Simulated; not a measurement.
## The substitutional impurity Sc_C in C (Fd-3m) at charge +1

Wanted: the geometry of Sc_C at charge +1 in C (Fd-3m), and the states that it brings. We take a cell of 128 host atoms with 1 C taken out and 1 Sc put in.

Calculated with an electronic-structure code; plane-wave PAW DFT, PBEsol; relaxation and single points of a defect supercell at fixed charge in a uniform background.

## 1. The structure

The cell holds 128 atoms: 127 C and 1 Sc. Cell: a = 10.052 Å, b = 10.052 Å, c = 10.052 Å, α = 60.0°, β = 60.0°, γ = 60.0°. It derives from C (space group Fd-3m). Nearest the centre at fractional (0.500, 0.500, 0.500): Sc85 at 0.00 Å, C86 at 1.54 Å, C54 at 1.54 Å, C78 at 1.54 Å, C84 at 1.54 Å, C53 at 2.51 Å, C55 at 2.51 Å, C83 at 2.51 Å. The cell carries charge +1.

The host's dielectric constants go in as inputs: 5.87 for the electrons alone, 5.87 with the ions, from a response run on this crystal (DFPT, PBEsol) at that run's own cell.

The cell's shortest repeat is 10.1 Å.

The total moment is held at 2 μB.

## 2. Geometry, PBEsol

Random displacements of about 0.05 Å break the site symmetry at the start, so that the relaxation can reach a distorted minimum if there is one. Forces are taken at one point at (¼, ¼, ¼). The cell holds 1 electron fewer than the neutral one, with a uniform background that keeps it neutral on the whole. The moment is locked at 2 μB to get this spin state; other moments, where tried, are runs of their own.

File qp1_M2.relax/input.yaml:

```yaml
crystal:
  lattice:
    - [0.0, 7.10752372, 7.10752372]
    - [7.10752372, 0.0, 7.10752372]
    - [7.10752372, 7.10752372, 0.0]
  atoms:
    - { symbol: C, position: [0.0, 0.0, 0.0] }
    - { symbol: C, position: [0.0625, 0.0625, 0.0625] }
[... 19 atom lines left out ...]
    - { symbol: C, position: [0.0625, 0.5625, 0.5625] }
[... 1 atom line left out ...]
    - { symbol: C, position: [0.0625, 0.5625, 0.8125] }
[... 21 atom lines left out ...]
    - { symbol: C, position: [0.3125, 0.3125, 0.5625] }
    - { symbol: C, position: [0.25, 0.25, 0.75] }
    - { symbol: C, position: [0.3125, 0.3125, 0.8125] }
[... 3 atom lines left out ...]
    - { symbol: C, position: [0.3125, 0.5625, 0.3125] }
    - { symbol: C, position: [0.25, 0.5, 0.5] }
    - { symbol: C, position: [0.3125, 0.5625, 0.5625] }
    - { symbol: C, position: [0.25, 0.5, 0.75] }
    - { symbol: C, position: [0.3125, 0.5625, 0.8125] }
[... 2 atom lines left out ...]
    - { symbol: C, position: [0.25, 0.75, 0.25] }
    - { symbol: C, position: [0.3125, 0.8125, 0.3125] }
    - { symbol: C, position: [0.25, 0.75, 0.5] }
    - { symbol: C, position: [0.3125, 0.8125, 0.5625] }
    - { symbol: C, position: [0.25, 0.75, 0.75] }
[... 6 atom lines left out ...]
    - { symbol: C, position: [0.5625, 0.0625, 0.5625] }
[... 1 atom line left out ...]
    - { symbol: C, position: [0.5625, 0.0625, 0.8125] }
[... 3 atom lines left out ...]
    - { symbol: C, position: [0.5625, 0.3125, 0.3125] }
    - { symbol: C, position: [0.5, 0.25, 0.5] }
    - { symbol: C, position: [0.5625, 0.3125, 0.5625] }
    - { symbol: C, position: [0.5, 0.25, 0.75] }
    - { symbol: C, position: [0.5625, 0.3125, 0.8125] }
[... 1 atom line left out ...]
    - { symbol: C, position: [0.5625, 0.5625, 0.0625] }
    - { symbol: C, position: [0.5, 0.5, 0.25] }
    - { symbol: C, position: [0.5625, 0.5625, 0.3125] }
    - { symbol: Sc, position: [0.5, 0.5, 0.5] }
    - { symbol: C, position: [0.5625, 0.5625, 0.5625] }
    - { symbol: C, position: [0.5, 0.5, 0.75] }
    - { symbol: C, position: [0.5625, 0.5625, 0.8125] }
[... 1 atom line left out ...]
    - { symbol: C, position: [0.5625, 0.8125, 0.0625] }
    - { symbol: C, position: [0.5, 0.75, 0.25] }
    - { symbol: C, position: [0.5625, 0.8125, 0.3125] }
    - { symbol: C, position: [0.5, 0.75, 0.5] }
    - { symbol: C, position: [0.5625, 0.8125, 0.5625] }
[... 7 atom lines left out ...]
    - { symbol: C, position: [0.8125, 0.0625, 0.5625] }
[... 4 atom lines left out ...]
    - { symbol: C, position: [0.75, 0.25, 0.25] }
    - { symbol: C, position: [0.8125, 0.3125, 0.3125] }
    - { symbol: C, position: [0.75, 0.25, 0.5] }
    - { symbol: C, position: [0.8125, 0.3125, 0.5625] }
    - { symbol: C, position: [0.75, 0.25, 0.75] }
[... 2 atom lines left out ...]
    - { symbol: C, position: [0.8125, 0.5625, 0.0625] }
    - { symbol: C, position: [0.75, 0.5, 0.25] }
    - { symbol: C, position: [0.8125, 0.5625, 0.3125] }
    - { symbol: C, position: [0.75, 0.5, 0.5] }
[... 5 atom lines left out ...]
    - { symbol: C, position: [0.75, 0.75, 0.25] }
[... 4 atom lines left out ...]
    - { symbol: C, position: [0.8125, 0.8125, 0.8125] }
  host:
    repeats: [4, 4, 4]
    atoms:
      - { symbol: C, position: [0.0, 0.0, 0.0] }
      - { symbol: C, position: [0.25, 0.25, 0.25] }
total_charge: 1
basis:
  ecutwfc: 420
  xc_grid: 2
hamiltonian:
  xc: pbesol
  pseudopotentials: { kind: paw, paw: { folder: soft_1 }, xc_functional: pbe }
kpoints:
  mp_grid: { grid: [1, 1, 1], shift: [0.25, 0.25, 0.25] }
magnetization:
  spin_polarized: true
  initial_magnetization: 2
  spin_locking: { lock_magnetization: hard }
scf:
  occupations: { method: fixed }
  max_iter: 60
output:
  forces: true
  charged_corrections:
    epsilon: 5.87
    static_epsilon: 5.87
    defect_position: [0.5, 0.5, 0.5]
relax:
  f_tol: 0.02
  max_steps: 80
  random_displacement: { amplitude: 0.05, seed: 946 }
checkpoint:
  write: "../qp1_M2.relax.run"
  compress: false
  write_wavefunctions: true
  write_every: 100000
```

On the command line:

```bash
> dft run input.yaml --threads 4 --pin off --max-ram 15073MiB --backend cpu --events-out ev --progress --plain --runs-dir out
```

Numbers of over 12 decimals in the logs are rounded to 6 here.

The program printed:

```text
[... repeated set-up lines and file paths are left out, and long positions are rounded to six places ...]
Engine: dft, aarch64-unknown-linux-gnu
Pseudopotentials: kind: paw
Pseudopotential: C, paw, valence charge 4, recommended cutoff 420 eV (normal), soft_1/C.paw
Pseudopotential: Sc, paw, valence charge 11, recommended cutoff 420 eV (normal), soft_1/Sc.paw
Functional definition: PBEsol
  exchange = pbesol_x
  correlation = pbesol_c
Crystal: 128 atoms, lattice volume = 718.100 Å³
Basis set: ecut = 420 eV, 14163 PW (Γ), exchange–correlation on 144×144×144 points (8 copies of the dense FFT grid, shifted against one another)
Bands: 388, of which v1, the nominal top of the filled ones, is band 259 counted from 1 (258 counted from 0)
Symmetry: 1 space group operations
k-points: 1
Non-local potential: C, projectors of the file, l = 0: 2, l = 1: 2, l = 2: 1
Non-local potential: Sc, projectors of the file, l = 0: 3, l = 1: 2, l = 2: 3, l = 3: 1
PAW form: soft (Blöchl's): semilocal exchange-correlation on the pseudo side does not see the compensation charge
PAW frozen core: C, regenerated for the run's functional, and the local potential with it (the file was generated under x = pbe(κ = 0.804, μ = 0.219515), c = pbe(β = 0.066725))
PAW frozen core: Sc, regenerated for the run's functional, and the local potential with it (the file was generated under x = pbe(κ = 0.804, μ = 0.219515), c = pbe(β = 0.066725))
PAW one-centre angular grid: C, 110 points (default); XC on 64 Gauss nodes
PAW one-centre angular grid: Sc, 590 points (default); XC on 64 Gauss nodes
Initial density: superposition of atomic densities (chi_scale 0.1, normalization cell, long waves kept (reshape's long-wave potential 0.28 eV rms))
Starting moments: Σ|m| = 2 μB on 128 of 128 sites
Initial wavefunctions: pseudopotential atomic-orbital guess
Functional: x = pbesol(κ = 0.804, μ = 0.123457), c = pbesol(β = 0.046)
SCF iter   1: F=—  HF=-33487.149837 eV  |F-HF|=—  |Δ(HF+E_count)|=         —  Δρ=8.89e-2 (↑8.89e-2 ↓8.82e-2)  dr2=4.30e2  dr2_m=1.85e-2  M=2.000 μB ∫|m|=2.000 μB  β_m=0.30  ethr=3.10e-3  ⟨swp⟩=4.0  Hψ=2612  notcnv=0  defer=252
preconditioner: auto → Resta (q_TF=auto, 2.584 Å⁻¹)  ε∞=4.4  [insulator: Δε(μ)=0.140 eV  Ē_g=16.891 eV  n_scr=180 (ndim 8)  ℏωp=31.3 eV  f_vac=0.000  ε∞_Penn≈4.4]
spin=Collinear: Resta preconditioning applied to the charge; magnetization (m = ρ↑ − ρ↓) channel mixes plain (no charge-response kernel on spin).
SCF iter   2: F=—  HF=-33434.989879 eV  |F-HF|=—  |Δ(HF+E_count)|=    5.22e1  Δρ=5.39e-2 (↑5.39e-2 ↓5.32e-2)  dr2=5.78e1  dr2_m=2.15e-1  M=2.000 μB ∫|m|=2.009 μB  β_m=0.35  ethr=3.10e-3  ⟨swp⟩=4.0  Hψ=1336  notcnv=0  defer=254
SCF iter   3: F=—  HF=-33421.999754 eV  |F-HF|=—  |Δ(HF+E_count)|=    1.30e1  Δρ=3.45e-2 (↑3.45e-2 ↓3.42e-2)  dr2=2.43e1  dr2_m=1.04e-1  M=2.000 μB ∫|m|=2.013 μB  β_m=0.64  ethr=3.10e-3  ⟨swp⟩=3.0  Hψ=1314  notcnv=0  defer=254
SCF iter   4: F=—  HF=-33412.916336 eV  |F-HF|=—  |Δ(HF+E_count)|=    9.08e0  Δρ=4.05e-3 (↑3.33e-3 ↓4.05e-3)  dr2=2.63e-1  dr2_m=8.31e-3  M=2.000 μB ∫|m|=2.043 μB  β_m=0.68  ethr=3.10e-3  ⟨swp⟩=2.5  Hψ=1050  notcnv=0  defer=252
SCF iter   5: F=—  HF=-33412.986829 eV  |F-HF|=—  |Δ(HF+E_count)|=   7.05e-2  Δρ=2.80e-3 (↑1.53e-3 ↓2.80e-3)  dr2=1.02e-1  dr2_m=8.25e-3  M=2.000 μB ∫|m|=2.051 μB  β_m=0.69  ethr=5.07e-5  ⟨swp⟩=3.5  Hψ=1193  notcnv=0  defer=254
SCF iter   6: F=—  HF=-33413.000071 eV  |F-HF|=—  |Δ(HF+E_count)|=   1.32e-2  Δρ=1.26e-3 (↑6.41e-4 ↓1.26e-3)  dr2=2.44e-2  dr2_m=1.43e-3  M=2.000 μB ∫|m|=2.053 μB  β_m=0.65  ethr=1.97e-5  ⟨swp⟩=3.0  Hψ=1182  notcnv=0  defer=254
SCF iter   7: F=—  HF=-33413.001453 eV  |F-HF|=—  |Δ(HF+E_count)|=   1.38e-3  Δρ=6.79e-4 (↑1.91e-4 ↓6.79e-4)  dr2=4.24e-3  dr2_m=6.56e-4  M=2.000 μB ∫|m|=2.055 μB  β_m=0.55  ethr=4.72e-6  ⟨swp⟩=3.0  Hψ=1052  notcnv=0  defer=254
SCF iter   8: F=—  HF=-33413.000721 eV  |F-HF|=—  |Δ(HF+E_count)|=   7.32e-4  Δρ=1.25e-4 (↑9.80e-5 ↓1.25e-4)  dr2=1.77e-4  dr2_m=1.61e-5  M=2.000 μB ∫|m|=2.054 μB  β_m=0.55  ethr=8.19e-7  ⟨swp⟩=2.0  Hψ=916  notcnv=0  defer=254
SCF iter   9: F=—  HF=-33413.000767 eV  |F-HF|=—  |Δ(HF+E_count)|=   4.63e-5  Δρ=6.53e-5 (↑4.48e-5 ↓6.53e-5)  dr2=2.62e-5  dr2_m=7.77e-6  M=2.000 μB ∫|m|=2.055 μB  β_m=0.63  ethr=3.42e-8  ⟨swp⟩=2.0  Hψ=1046  notcnv=0  defer=254
SCF iter  10: F=—  HF=-33413.000790 eV  |F-HF|=—  |Δ(HF+E_count)|=   2.31e-5  Δρ=4.91e-5 (↑1.81e-5 ↓4.91e-5)  dr2=2.98e-5  dr2_m=4.38e-6  M=2.000 μB ∫|m|=2.055 μB  β_m=0.64  ethr=1.93e-9  ⟨swp⟩=4.0  Hψ=1830  notcnv=0
SCF iter  11: F=—  HF=-33413.000793 eV  |F-HF|=—  |Δ(HF+E_count)|=   2.56e-6  Δρ=2.28e-5 (↑5.17e-6 ↓2.28e-5)  dr2=4.28e-6  dr2_m=9.23e-7  M=2.000 μB ∫|m|=2.055 μB  β_m=0.60  ethr=1.93e-9  ⟨swp⟩=2.0  Hψ=1841  notcnv=0
SCF iter  12: F=—  HF=-33413.000793 eV  |F-HF|=—  |Δ(HF+E_count)|=   1.07e-7  Δρ=1.17e-5 (↑2.22e-6 ↓1.17e-5)  dr2=6.79e-7  dr2_m=2.75e-7  M=2.000 μB ∫|m|=2.056 μB  β_m=0.72  ethr=8.27e-10  ⟨swp⟩=3.0  Hψ=1564  notcnv=0
SCF iter  13: F=-33413.000793 eV  HF=-33413.000793 eV  |F-HF|=9.10e-8  |Δ(HF+E_count)|=   3.79e-8  Δρ=5.22e-6 (↑7.38e-7 ↓5.22e-6)  dr2=1.61e-7  dr2_m=5.15e-8  M=2.000 μB ∫|m|=2.056 μB  ethr=1.31e-10  ⟨swp⟩=2.5  Hψ=1308  notcnv=0
SCF 1 converged in 13 iterations: F = -33413.000793 eV  dr2 = 1.61e-7
  greatest PAW one-centre occupation: 0.998 electrons in one spin orbital (limit 2), on the Sc atom at site 84 (counted from 0), in its partial waves of l = 0
relax step   1: F+E_penalty+E_count = -33413.00079267 eV  Δ(F+E_penalty+E_count) = +0.000e0 eV  max|allowed force component| = 1.578e1 eV/Å  Δτ_max = 0.0000 Å  (13 SCF iters, dr2 threshold 1.00e-5 eV, accepted)
[... the SCF cycles and remarks between the steps are left out from here to the last step ...]
relax step   2: F+E_penalty+E_count = -33429.36020931 eV  Δ(F+E_penalty+E_count) = -1.636e1 eV  max|allowed force component| = 9.409e0 eV/Å  Δτ_max = 0.1601 Å  (11 SCF iters, dr2 threshold 1.00e-4 eV, accepted)
relax step   3: F+E_penalty+E_count = -33436.18680406 eV  Δ(F+E_penalty+E_count) = -6.827e0 eV  max|allowed force component| = 2.483e0 eV/Å  Δτ_max = 0.1984 Å  (9 SCF iters, dr2 threshold 1.00e-4 eV, accepted)
relax step   4: F+E_penalty+E_count = -33436.82404690 eV  Δ(F+E_penalty+E_count) = -6.372e-1 eV  max|allowed force component| = 5.600e-1 eV/Å  Δτ_max = 0.2000 Å  (19 SCF iters, dr2 threshold 1.00e-4 eV, accepted)
relax step   5: F+E_penalty+E_count = -33436.81980781 eV  Δ(F+E_penalty+E_count) = +4.239e-3 eV  max|allowed force component| = 9.434e-1 eV/Å  Δτ_max = 0.2000 Å  (8 SCF iters, dr2 threshold 1.96e-5 eV, rejected (line search))
relax step   6: F+E_penalty+E_count = -33436.98977764 eV  Δ(F+E_penalty+E_count) = -1.657e-1 eV  max|allowed force component| = 7.353e-1 eV/Å  Δτ_max = 0.1000 Å  (11 SCF iters, accepted)
relax step   7: F+E_penalty+E_count = -33437.11773106 eV  Δ(F+E_penalty+E_count) = -1.280e-1 eV  max|allowed force component| = 8.273e-1 eV/Å  Δτ_max = 0.0973 Å  (7 SCF iters, dr2 threshold 3.38e-5 eV, accepted)
relax step   8: F+E_penalty+E_count = -33437.17801783 eV  Δ(F+E_penalty+E_count) = -6.029e-2 eV  max|allowed force component| = 5.892e-1 eV/Å  Δτ_max = 0.0621 Å  (5 SCF iters, dr2 threshold 1.00e-4 eV, accepted)
relax step   9: F+E_penalty+E_count = -33437.23287798 eV  Δ(F+E_penalty+E_count) = -5.486e-2 eV  max|allowed force component| = 1.971e-1 eV/Å  Δτ_max = 0.0920 Å  (6 SCF iters, dr2 threshold 1.00e-4 eV, accepted)
relax step  10: F+E_penalty+E_count = -33437.23545977 eV  Δ(F+E_penalty+E_count) = -2.582e-3 eV  max|allowed force component| = 1.013e-1 eV/Å  Δτ_max = 0.0089 Å  (6 SCF iters, dr2 threshold 4.35e-6 eV, accepted)
relax step  11: F+E_penalty+E_count = -33437.23631921 eV  Δ(F+E_penalty+E_count) = -8.594e-4 eV  max|allowed force component| = 1.967e-2 eV/Å  Δτ_max = 0.0055 Å  (5 SCF iters, dr2 threshold 1.15e-6 eV, accepted)
iter 1 solved again at ethr=1.07e-11 eV; its pass at ethr=3.10e-3 eV (dr2=5.56e-8 eV) is discarded
SCF iter   1: F=—  HF=-33437.236319 eV  |F-HF|=—  |Δ(HF+E_count)|=         —  Δρ=2.10e-6 (↑2.10e-6 ↓1.92e-6)  dr2=5.52e-8  dr2_m=9.32e-9  M=2.000 μB ∫|m|=2.106 μB  β_m=0.30  ethr=1.07e-11  ⟨swp⟩=1.0  Hψ=1736  notcnv=0  defer=247
iter 2 did not close the SCF: its close was put off for a magnetic moment that had not settled (scf_convergence_deferred on its scf_iter line)
SCF iter   2: F=-33437.236319 eV  HF=-33437.236319 eV  |F-HF|=2.93e-9  |Δ(HF+E_count)|=   1.28e-9  Δρ=1.49e-6 (↑1.49e-6 ↓1.47e-6)  dr2=2.25e-8  dr2_m=6.18e-9  M=2.000 μB ∫|m|=2.106 μB  β_m=0.59  ethr=1.07e-11  ⟨swp⟩=3.0  Hψ=1313  notcnv=0
SCF iter   3: F=-33437.236319 eV  HF=-33437.236319 eV  |F-HF|=3.57e-10  |Δ(HF+E_count)|=   7.97e-9  Δρ=5.27e-7 (↑5.27e-7 ↓4.73e-7)  dr2=2.61e-9  dr2_m=8.54e-10  M=2.000 μB ∫|m|=2.106 μB  ethr=4.34e-12  ⟨swp⟩=1.0  Hψ=1835  notcnv=0
SCF 12 converged in 3 iterations: F = -33437.236319 eV  dr2 = 2.61e-9
relax step  12: F+E_penalty+E_count = -33437.23631924 eV  Δ(F+E_penalty+E_count) = -2.123e-8 eV  max|allowed force component| = 1.959e-2 eV/Å  Δτ_max = 0.0000 Å  (3 SCF iters, accepted)
NSCF: frozen V_eff on 1 k-points
the band table was solved once a step of the walk had ended and its energy, with any forces and stress, was formed, with the checks that follow a solve (3590 applications of the Hamiltonian). They found nothing against the state; [...]
SCF converged after 3 iterations
Magnetization: 2.0000 μB (260.0000 up, 258.0000 down)
Absolute magnetization: 2.1104 μB (∫|ρ↑−ρ↓|, with the PAW one-centre terms)
Spin contamination: 0.0032 ħ² per cell (⟨S²⟩ above its minimum at these occupations)
Per-site moments (μB) at R_I (Å): [(-3.379498090096587e-5, 0.634079), (0.00216749, 0.633987), (-0.000105822, 0.633041), [... 125 left out ...]
Free energy (F): -33437.236319 eV
Harris-Foulkes:  -33437.236319 eV  (|F-HF|=3.57e-10)
Internal energy: -33437.236319 eV  (E = F + TS)
E sigma→0 (E₀):  -33437.236319 eV
Fermi energy:    14.007692 (↑ 14.007692, ↓ 13.858649) eV
--- Per-component energies (eV) ---
  E_band       = 2260.857603
  E_kinetic    = 11683.458567
  E_local      = -7581.353365  (includes V_loc(G=0)·N_el)
  E_nonlocal   = 3065.306887
  E_hartree    = 1920.486144
  E_xc         = -6116.168439
  E_vxc        = -7577.467827  (∫ρ·V_xc dr)
  E_paw        = -13173.787762  (= ΣΔE_a)
  E_vpaw       = -1170.061825  (= ΣTr[D̂ρ^β])
  E_aug_tail   = 0.002631  (compensation charges beyond the density's cutoff)
  E_ewald      = -23237.989769
  E_core_change = 2.808787  (= ΣΔE_core)
  E_smearing   = -0.000000  (= −TS)
  E_closure    = 0.000000  (closes the sum)
  E_deformation_potential = 22.210637  (in the stress; not in F)
  Σ components = -33437.236319   (vs F -33437.236319, Δ=0.00e0)
--- Forces (eV/Å), atoms counted from 1 ---
  atom   1  C      0.00100994     0.00038457     0.00063532
  atom   2  C     -0.00175308    -0.00122007    -0.00065700
  [... 50 atoms left out ...]
  atom  53  C      0.00160898     0.00886052     0.01195262
  atom  54  C     -0.00451471     0.00120302    -0.01026858
  atom  55  C     -0.00127880    -0.00104249    -0.00165843
  [... 5 atoms left out ...]
  atom  61  C      0.00010904     0.00261846     0.00251979
  [... 16 atoms left out ...]
  atom  78  C      0.01055960    -0.00563863    -0.01745993
  atom  79  C      0.00670054    -0.00913582     0.00611604
  [... 4 atoms left out ...]
  atom  84  C     -0.00051689    -0.01958903     0.00390858
  atom  85  Sc    -0.00714470     0.00712773    -0.01924184
  atom  86  C      0.01745871     0.01328427    -0.00697600
  atom  87  C     -0.00420402    -0.00514940    -0.00490507
  [... 41 atoms left out ...]
  max |Σ_I F_I| component: 2.74e-5 eV/Å
--- Charged-cell corrections in eV (Makov–Payne, q = +1.000 e, ε = 5.870) ---
  F (periodic)     = -33437.236319  (uncorrected; the corrections below are reported, never added to it)
  E_corr1          = +0.395605  (monopole, q²α_M/2εL)
  F Makov-Payne    = -33436.840714  (F + E_corr1; no measured alignment; for a localised charge, not one spread in a band: unchecked)
  no potential alignment in this run, which stands beside a crystal: run the host's input off dft write-host-input, and read the two finished runs by dft place-levels (neither reads a slab, a wire or a sheet, whose cell leaves a vacuum)
--- Band table (eV) ---
  k-point 0 ↑: bands = ["-33.3644", "-12.9951", "-12.9936", "-12.3358", [... 380 left out ...] "24.6061", "24.6250", "24.6252", "24.7011"]
  k-point 0 ↓: bands = ["-33.0084", "-12.5028", "-12.5009", "-12.2177", [... 380 left out ...] "24.6305", "24.6425", "24.6428", "24.7152"]
--- Relaxed structure (12 steps of the walk, 11 accepted, 0 SCFs on fresh bases) ---
  F+E_penalty+E_count = -33437.23631924 eV   max|allowed force component| = 1.959e-2 eV/Å
  atoms:
    - { symbol: C, position: [0.000177, -0.000190, 0.000275] }
    - { symbol: C, position: [0.062691, 0.062313, 0.062785] }
    [... 50 atoms left out ...]
    - { symbol: C, position: [0.241904, 0.502788, 0.503263] }
    - { symbol: C, position: [0.260973, 0.582923, 0.583372] }
    - { symbol: C, position: [0.244202, 0.501207, 0.755830] }
    [... 5 atoms left out ...]
    - { symbol: C, position: [0.244183, 0.755367, 0.501674] }
    [... 16 atoms left out ...]
    - { symbol: C, position: [0.583326, 0.260673, 0.583284] }
    - { symbol: C, position: [0.501610, 0.243808, 0.755800] }
    [... 4 atoms left out ...]
    - { symbol: C, position: [0.583323, 0.582826, 0.261121] }
    - { symbol: Sc, position: [0.483227, 0.483001, 0.483356] }
    - { symbol: C, position: [0.566768, 0.566398, 0.566768] }
    - { symbol: C, position: [0.500546, 0.500178, 0.749952] }
    [... 41 atoms left out ...]
```

It took 7.2 min on 4 threads of Arm Neoverse V2, shared host; peak memory 3.4 GiB.

Relaxation path:

```
step  energy less that of the first step (eV)  largest force component (eV/Å)
   1                                   0.0000                         15.7797
   2                                 -16.3594                          9.4090
   3                                 -23.1860                          2.4834
   4                                 -23.8233                          0.5600
   5                                 -23.8190                          0.9434
   6                                 -23.9890                          0.7353
   7                                 -24.1169                          0.8273
   8                                 -24.1772                          0.5892
   9                                 -24.2321                          0.1971
  10                                 -24.2347                          0.1013
  11                                 -24.2355                          0.0197
  12                                 -24.2355                          0.0196
```

Relaxation step 5 was tried and not accepted.

The atoms that moved most (Å, from the sites as typed, ahead of the random displacement, the mean shift of all atoms taken out):

```
atom      dx      dy      dz  length
 C54   0.296  -0.218  -0.218   0.427
 C84  -0.218  -0.217   0.296   0.427
 C78  -0.218   0.295  -0.217   0.427
Sc85  -0.237  -0.238  -0.237   0.411
 C86   0.060   0.060   0.061   0.105
 C53   0.045  -0.035  -0.035   0.067
 C83  -0.035  -0.034   0.045   0.067
 C77  -0.035   0.045  -0.034   0.066
```

The largest force component ends at 0.0196 eV/Å, within the tolerance of 0.02 eV/Å. The energy fell by 24.24 eV, counted from the randomly displaced start.

Neighbours of Sc85 at the end:

```
atom  distance (Å)
 C84         1.879
 C54         1.879
 C78         1.880
 C86         2.055
 C83         2.244
 C53         2.244
 C77         2.245
 C52         2.592
 C46         2.592
 C76         2.593
 C91         2.605
 C61         2.605
 C55         2.605
C115         2.606
 C79         2.606
C109         2.607
```

[end of part 1 of 2]

[Logs are printed without paths, hosts, clocks, repeated set-up lines and the standing remarks that a program may print on its own settings, such as how far it seeks lower states.]

[Hosts, paths, dates, database ids (printed as entryN), source tags and the programs' standing remarks are cut or masked in the printed files.]

[A defect's name tells the site on which it was built; relaxed atoms can leave that site.]

[For some hosts the program warned that the k-mesh of the response run may be too coarse for force constants and the static dielectric constant; such warnings are not shown here.]
